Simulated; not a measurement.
# MgO (Fm-3m): Se_O, q = 0, part 2 of 2

Aim: the structure, spin and electronic states of Se_O in MgO (Fm-3m) with charge 0. The model is a cell of 54 host atoms with 1 O taken out and 1 Se put in.

Plane-wave PAW DFT, r2SCAN; relaxation and single points of a defect supercell.

So far: Set-up; Relaxation, r2SCAN.

## (3) Single point

Level of this step: plane-wave PAW DFT, r2SCAN; single point of a neutral defect supercell on the structure relaxed with r2SCAN; PAW set soft_1.

Defect states can disperse in a cell of this size, so the energy is taken again at a 2×2×2 shifted mesh, on the relaxed structure. This run also reports how far each state near the gap is spread.

The sampling is now a 2×2×2 shifted mesh.

File q0.point/input.yaml:

```yaml
crystal:
  checkpoint: "../q0.relax.run"
  host: checkpoint
basis:
  ecutwfc: 500
  xc_grid: 2
hamiltonian:
  xc: r2scan
  pseudopotentials: { kind: paw, paw: { folder: soft_1 } }
kpoints:
  mp_grid: { grid: [2, 2, 2], shift: [0.5, 0.5, 0.5] }
scf:
  occupations: { method: fermi_dirac, width: 0.01 }
  max_iter: 100
output:
  forces: true
  eigenvalues: true
  charged_corrections:
    epsilon: 3.24
    static_epsilon: 10.37
    defect_position: [0.5, 0.5, 0.5]
  eigenstates: { localisation: true }
  populations: true
  band_densities: [{ bands: [v1, v1] }, { bands: [c1, c1] }]
  write_density: true
  write_potential: true
  volumetric_format: npy
checkpoint:
  read: "../q0.relax.run"
  write: "../q0.point.run"
  compress: false
  write_wavefunctions: false
  write_every: 100000
```

Launch:

```sh
> dft run input.yaml --threads 4 --pin off --max-ram 7536MiB --backend cpu --events-out ev --progress --plain --runs-dir out
```

Numbers of over 12 decimals in the logs are rounded to 6 here.

The program printed:

```text
[...]
crystal.checkpoint: the structure is that of <dir>, a `relax` run, at its step 5: its result, under r2scan at a charge of 0 e; 54 atoms read, 0 with a starting moment; crystal.structure_sha256 for this input is
[...]
Crystal: 54 atoms, lattice volume = 502.776 Å³
Basis set: ecut = 500 eV, 12675 PW (Γ), exchange–correlation on 144×144×144 points (8 copies of the dense FFT grid, shifted against one another)
Bands: 275, of which v1, the nominal top of the filled ones, is band 221 counted from 1 (220 counted from 0)
Symmetry: 1 space group operations
[...]
k-points: 4 of 8 (time reversal used)
[...]
SCF iter   6: F=-72358.988296 eV  HF=-72358.988296 eV  |F-HF|=2.82e-8  |Δ(HF+E_count)|=   1.88e-7  Δρ=4.75e-6  dr2=6.09e-8  dr2_τ=9.06e-9  ethr=2.26e-11  ⟨swp⟩=10.2  Hψ=8032  notcnv=0
SCF 1 converged in 6 iterations: F = -72358.988296 eV  dr2 = 6.09e-8
[...]
SCF converged after 6 iterations
Free energy (F): -72358.988296 eV
[...]
Internal energy: -72358.988296 eV  (E = F + TS)
E sigma→0 (E₀):  -72358.988296 eV
Fermi energy:    11.686690 eV
[...]
--- Forces (eV/Å), atoms counted from 1 ---
  atom   1  Mg    -0.00004706     0.00054061     0.00002834
  atom   2  O     -0.00258166     0.00105512    -0.00271911
  [... 13 atoms left out ...]
  atom  16  O      0.00739897    -0.00676579     0.00113386
  [... 11 atoms left out ...]
  atom  28  Se    -0.00015622     0.00161986     0.00170357
  atom  29  Mg     0.00215437    -0.00418321     0.01712589
  [... 2 atoms left out ...]
  atom  32  O      0.00191130    -0.00895256     0.00872614
  atom  33  Mg    -0.00119833     0.01796892    -0.00366012
  atom  34  O      0.00891831    -0.00579735     0.00842774
  atom  35  Mg    -0.01835157     0.00242095    -0.00196792
  [... 9 atoms left out ...]
  atom  45  Mg     0.01904953    -0.00320297    -0.00014294
  [... 1 atom left out ...]
  atom  47  Mg     0.00169152    -0.01686021     0.00262570
  [... 3 atoms left out ...]
  atom  51  Mg    -0.00284927     0.00236043    -0.01932212
  [... 3 atoms left out ...]
  max |Σ_I F_I| component: 3.28e-2 eV/Å
--- Band table (eV) ---
[...]
[... further k-points left out ...]
--- Löwdin populations: 54 sites ---
  site symbol       q [e]
     0     Mg      8.4223
     1      O      7.4252
  [... 13 atoms left out ...]
    15      O      7.4280
  [... 11 atoms left out ...]
    27     Se     17.3988
    28     Mg      8.4400
  [... 2 atoms left out ...]
    31      O      7.4280
    32     Mg      8.4400
    33      O      7.4279
    34     Mg      8.4400
  [... 9 atoms left out ...]
    44     Mg      8.4400
  [... 1 atom left out ...]
    46     Mg      8.4400
  [... 3 atoms left out ...]
    50     Mg      8.4400
  [... 3 atoms left out ...]
  spilling = 0.008371 (of n_electrons = 442.000000)
--- Band densities, each state counted as filled ---
  window                                       electrons  max residual (eV)  cut levels
  bands: [v1, v1]                               2.000000             2.3e-9           0
  bands: [c1, c1]                               2.000000             8.8e-5           0
```

Wall time 72 s (4 threads of Arm Neoverse V1, shared host); peak memory 3.5 GiB; 4.6 min of CPU time.

In the SCF lines HF is the Harris–Foulkes energy and dr2 the Hartree energy of the density residual, in eV; the loop may stop once dr2 is under the threshold and the program's other checks hold. Hψ counts applications of the Hamiltonian.

Under r2SCAN at a 2×2×2 shifted mesh the largest force component on this structure is 0.02 eV/Å.

States next to the filling edge at the first k-point, on the run's own zero (eigenstates.tsv). The participation number counts the atoms that a state is spread over, of 54; bands count from 0.

| spin | band | energy (eV) | occupation | participation | largest share on | share |
| --- | --- | --- | --- | --- | --- | --- |
| both | 215 | 7.690 | 2.00 | 18.3 | O2 | 0.10 |
| both | 216 | 7.860 | 2.00 | 25.4 | O8 | 0.06 |
| both | 217 | 7.860 | 2.00 | 25.4 | O20 | 0.06 |
| both | 218 | 8.761 | 2.00 | 5.0 | Se28 | 0.41 |
| both | 219 | 9.022 | 2.00 | 5.4 | Se28 | 0.38 |
| both | 220 | 9.024 | 2.00 | 5.4 | Se28 | 0.38 |
| both | 221 | 14.344 | 0.00 | 53.0 | O6 | 0.02 |
| both | 222 | 16.184 | 0.00 | 53.2 | O2 | 0.03 |
| both | 223 | 16.667 | 0.00 | 48.6 | Se28 | 0.04 |
| both | 224 | 16.755 | 0.00 | 47.2 | Se28 | 0.04 |
| both | 225 | 16.756 | 0.00 | 47.1 | Se28 | 0.04 |

Under r2SCAN at the first k-point of a 2×2×2 shifted mesh, the highest filled state is spread over 5 of 54 atoms, and the lowest empty one, 5.32 eV above it, is spread over 53 of 54 atoms.

Löwdin populations of the atoms near the centre, and their excess over far atoms of the same element, which can also hold differences between inequivalent host sites (the log counts sites from 0):

| atom | distance from the centre (Å) | electrons | excess |
| --- | --- | --- | --- |
| Se28 | 0.01 | 17.399 | - |
| Mg33 | 2.30 | 8.440 | 0.006 |
| Mg51 | 2.30 | 8.440 | 0.006 |
| Mg35 | 2.30 | 8.440 | 0.006 |
| Mg29 | 2.31 | 8.440 | 0.006 |
| Mg45 | 2.31 | 8.440 | 0.006 |
| Mg47 | 2.31 | 8.440 | 0.006 |
| O32 | 3.02 | 7.428 | 0.001 |

Smooth density of the highest filled band in the ac plane at fractional y = 0.500, through the centre, with atoms of O and Se within 0.45 Å of it.

Ten even steps from '_' (-0.07 Å⁻³) to '@' (0.24 Å⁻³), each cell a mean:
```
::::::::::::::::::::::::::::::::::::::::::::::::::
::--====::::::::::::::::::::::::::::::::::::::::::
::--**@@--::::::::::::::--::::::::::::::::::::::::
::::--**##++::::::::::::----::::::::::::::::::::::
::::::::##@@==::::::::::----::::::::::::::::::::::
::::::::--++--::::::::::::::::::::::::::::::::::::
::::::::::::::::::::::::::::::::::::::::::::::::::
::::::::::::::::::------::::::::::::::::::::::::::
::::::::::::::::--++**++--::::::::::::::::::::::::
::::::::::::::::--**%%##==--::::::::::::::::::::::
::::::::::::::::--++##**----::::::::::::::::::::::
::::--------::::::--++--__..==--::::::--==----::::
::::::--::--::::::::----::::**++--::::::--::--::::
::::::::::::::::::::::::--**%%##==--::::::::::::::
::::::::::::::::::::::::--++##**==--::::::::::::::
::::::::::::::::::::::::::--====--::::::::::::::::
::::::::::::::::::::::::::::::::::::::::::::::::::
::::::::::::::::::::::::::::::::::::::----::::::::
::::::::::::::::::::::::--::::::::::::**%%--::::::
::::::::::::::::::::::::----::::::::::==@@**--::::
::::::::::::::::::::::::----::::::::::::--##%%--::
::::::::::::::::::::::::::--::::::::::::::==**==::
::::::::::::::::::::::::::::::::::::::::::::----::
::::::::::::::::::::::::::::::::::::::::::::::::::
```
Columns run along a (8.9 Å), rows up along c (8.9 Å). Atoms in or near the plane, at fractional coordinates: O at (0.17, 0.17), O at (0.16, 0.50), O at (0.16, 0.84), O at (0.50, 0.16), Se at (0.50, 0.50), O at (0.50, 0.84), O at (0.84, 0.16), O at (0.84, 0.50), O at (0.83, 0.83).

Smooth density of the lowest empty band in the ac plane at fractional y = 0.500, through the centre, with atoms of O and Se within 0.45 Å of it.

Values in units of 1e-2 Å⁻³, 13 rows by 16 columns, each cell a mean:
```
 0.1  0.1  0.2  0.4  0.6  0.4  0.1  0.2  0.1  0.2  0.3  0.2  0.2  0.2  0.3  0.3
 0.2  0.9  3.2  0.8  0.3  0.4  0.2  2.3  2.3  0.2  0.3  0.1  1.4  2.9  0.5  0.3
 0.4  0.3  1.5  1.2  0.1  0.2  0.1  0.6  2.0  0.5  0.3  0.4  0.5  3.0  1.6  0.2
 0.5  0.5  0.3  0.1  0.0  0.1  0.1  0.0  0.1  0.1  0.3  0.5  0.4  0.2  0.2  0.2
 0.3  0.3  0.3  0.2  0.1  0.0  0.1  0.1  0.0  0.1  0.2  0.3  0.3  0.3  0.3  0.3
 0.1  0.6  1.3  0.2  0.1  0.0  0.3  0.4  0.2  0.1  0.1  0.1  0.6  1.2  0.2  0.2
 0.1  0.5  3.4  1.7  0.1  0.0  0.1  0.2 -0.1  0.3  0.0  0.0  0.5  3.2  1.9  0.1
 0.2  0.2  0.3  0.5  0.1  0.1  0.1  0.1  0.3  0.4  0.1  0.1  0.1  0.3  0.5  0.1
 0.3  0.3  0.3  0.4  0.4  0.3  0.1  0.1  0.0  0.1  0.0  0.1  0.2  0.3  0.4  0.4
 0.3  0.2  0.5  0.3  0.5  0.4  0.1  0.3  0.1  0.1  0.1  0.0  0.2  0.2  0.4  0.6
 0.3  0.6  4.0  2.1  0.2  0.4  0.2  2.3  2.3  0.2  0.3  0.2  0.7  2.9  1.0  0.3
 0.3  0.2  0.9  1.6  0.2  0.3  0.2  0.6  2.0  0.5  0.3  0.5  0.3  1.5  1.6  0.1
 0.2  0.3  0.3  0.2  0.2  0.3  0.3  0.1  0.1  0.1  0.3  0.5  0.5  0.3  0.1  0.1
```
Columns run along a (8.9 Å), rows up along c (8.9 Å). Atoms in or near the plane, at fractional coordinates: O at (0.17, 0.17), O at (0.16, 0.50), O at (0.16, 0.84), O at (0.50, 0.16), Se at (0.50, 0.50), O at (0.50, 0.84), O at (0.84, 0.16), O at (0.84, 0.50), O at (0.83, 0.83).

Electrostatic potential energy in the ac plane at fractional y = 0.500, through the centre, with atoms of O and Se within 0.45 Å of it. With pseudopotentials it is smooth inside the atoms' cores, unlike the true potential.

Ten even steps from '0' (-29 eV) to '9' (12 eV), each cell a mean:
```
9999999999999999999999999
9976899999867999999779999
9941279999711489998313899
9950028999820059999300399
9983016999961039999710179
9998658999997569999974489
9999999999999999999999999
9999999999999999999999999
9999999999888999999999999
9987899998555799999879999
9941279997588669999413799
9940028998589967999400289
9983016999769976999820169
9998547999976656899985479
9999999999998667999999999
9999999999999999999999999
9999999999999999999999999
9987899999988999999889999
9951279999722699999424899
9950017999710169999400389
9983005999940039999710179
9998547999995349999974379
9999999999999999999999999
9999999999999999999999999
```
Columns run along a (8.9 Å; values clipped at the 3rd and 97th percentile), rows up along c (8.9 Å). Atoms in or near the plane, at fractional coordinates: O at (0.17, 0.17), O at (0.16, 0.50), O at (0.16, 0.84), O at (0.50, 0.16), Se at (0.50, 0.50), O at (0.50, 0.84), O at (0.84, 0.16), O at (0.84, 0.50), O at (0.83, 0.83).

From the caveats of place-levels on the r2SCAN run of this state at a 2×2×2 shifted mesh, each cut to its opening words:

- charge 0: its alignment with the host at atomic sites is doubtful: the cell is too small to show whether the defect's potential has decayed: take a larger one

## (4) Results

```yaml
charge: 0
total_moment: none, the run has no spin polarisation
energy_gained_in_the_first_finished_relaxation_of_this_state_as_set_up: 4.38 eV, from the randomly displaced start
largest_displacement_from_the_ideal_sites: 0.20 Å
neighbours_of_se28: Mg 2.31, Mg 2.31, Mg 2.31, Mg 2.31, Mg 2.31, Mg 2.31 Å
move_of_se28_off_its_site: 0.00 Å
highest_filled_state_at_the_first_k_point: spread over 5 of 54 atoms
lowest_empty_state_at_the_first_k_point: 5.32 eV above it, spread over 53 of 54 atoms
```

In words: At charge 0 the cell relaxes by 4.38 eV from its start (a figure that depends in part on that start) in its first finished relaxation; after the last one (r2SCAN) atoms stand up to 0.20 Å from the ideal sites; at the first k-point the highest filled state is spread over 5 of 54 atoms and the lowest empty one lies 5.32 eV above it. place-levels (r2SCAN) holds charge 0 at 0 μB, and puts (+1/0) at 0.52 eV and (0/−1) at 5.72 eV (with band filling) above the valence top, with a gap of 5.68 eV. The energy fell by 4.380 eV from the randomly displaced start; against the sites as typed, Mg35 ends farthest off, by 0.20 Å, once the mean shift is taken out. Limits: the images are only 8.9 Å apart; r2SCAN makes the gap too small and tends to spread out bound carriers.

[Logs are printed without paths, hosts, clocks, repeated set-up lines and the standing remarks that a program may print on its own settings, such as how far it seeks lower states.]

[Hosts, paths, dates, database ids (printed as entryN), source tags and the programs' standing remarks are cut or masked in the printed files.]

[A defect's name tells the site on which it was built; relaxed atoms can leave that site.]

[For some hosts the program warned that the k-mesh of the response run may be too coarse for force constants and the static dielectric constant; such warnings are not shown here.]
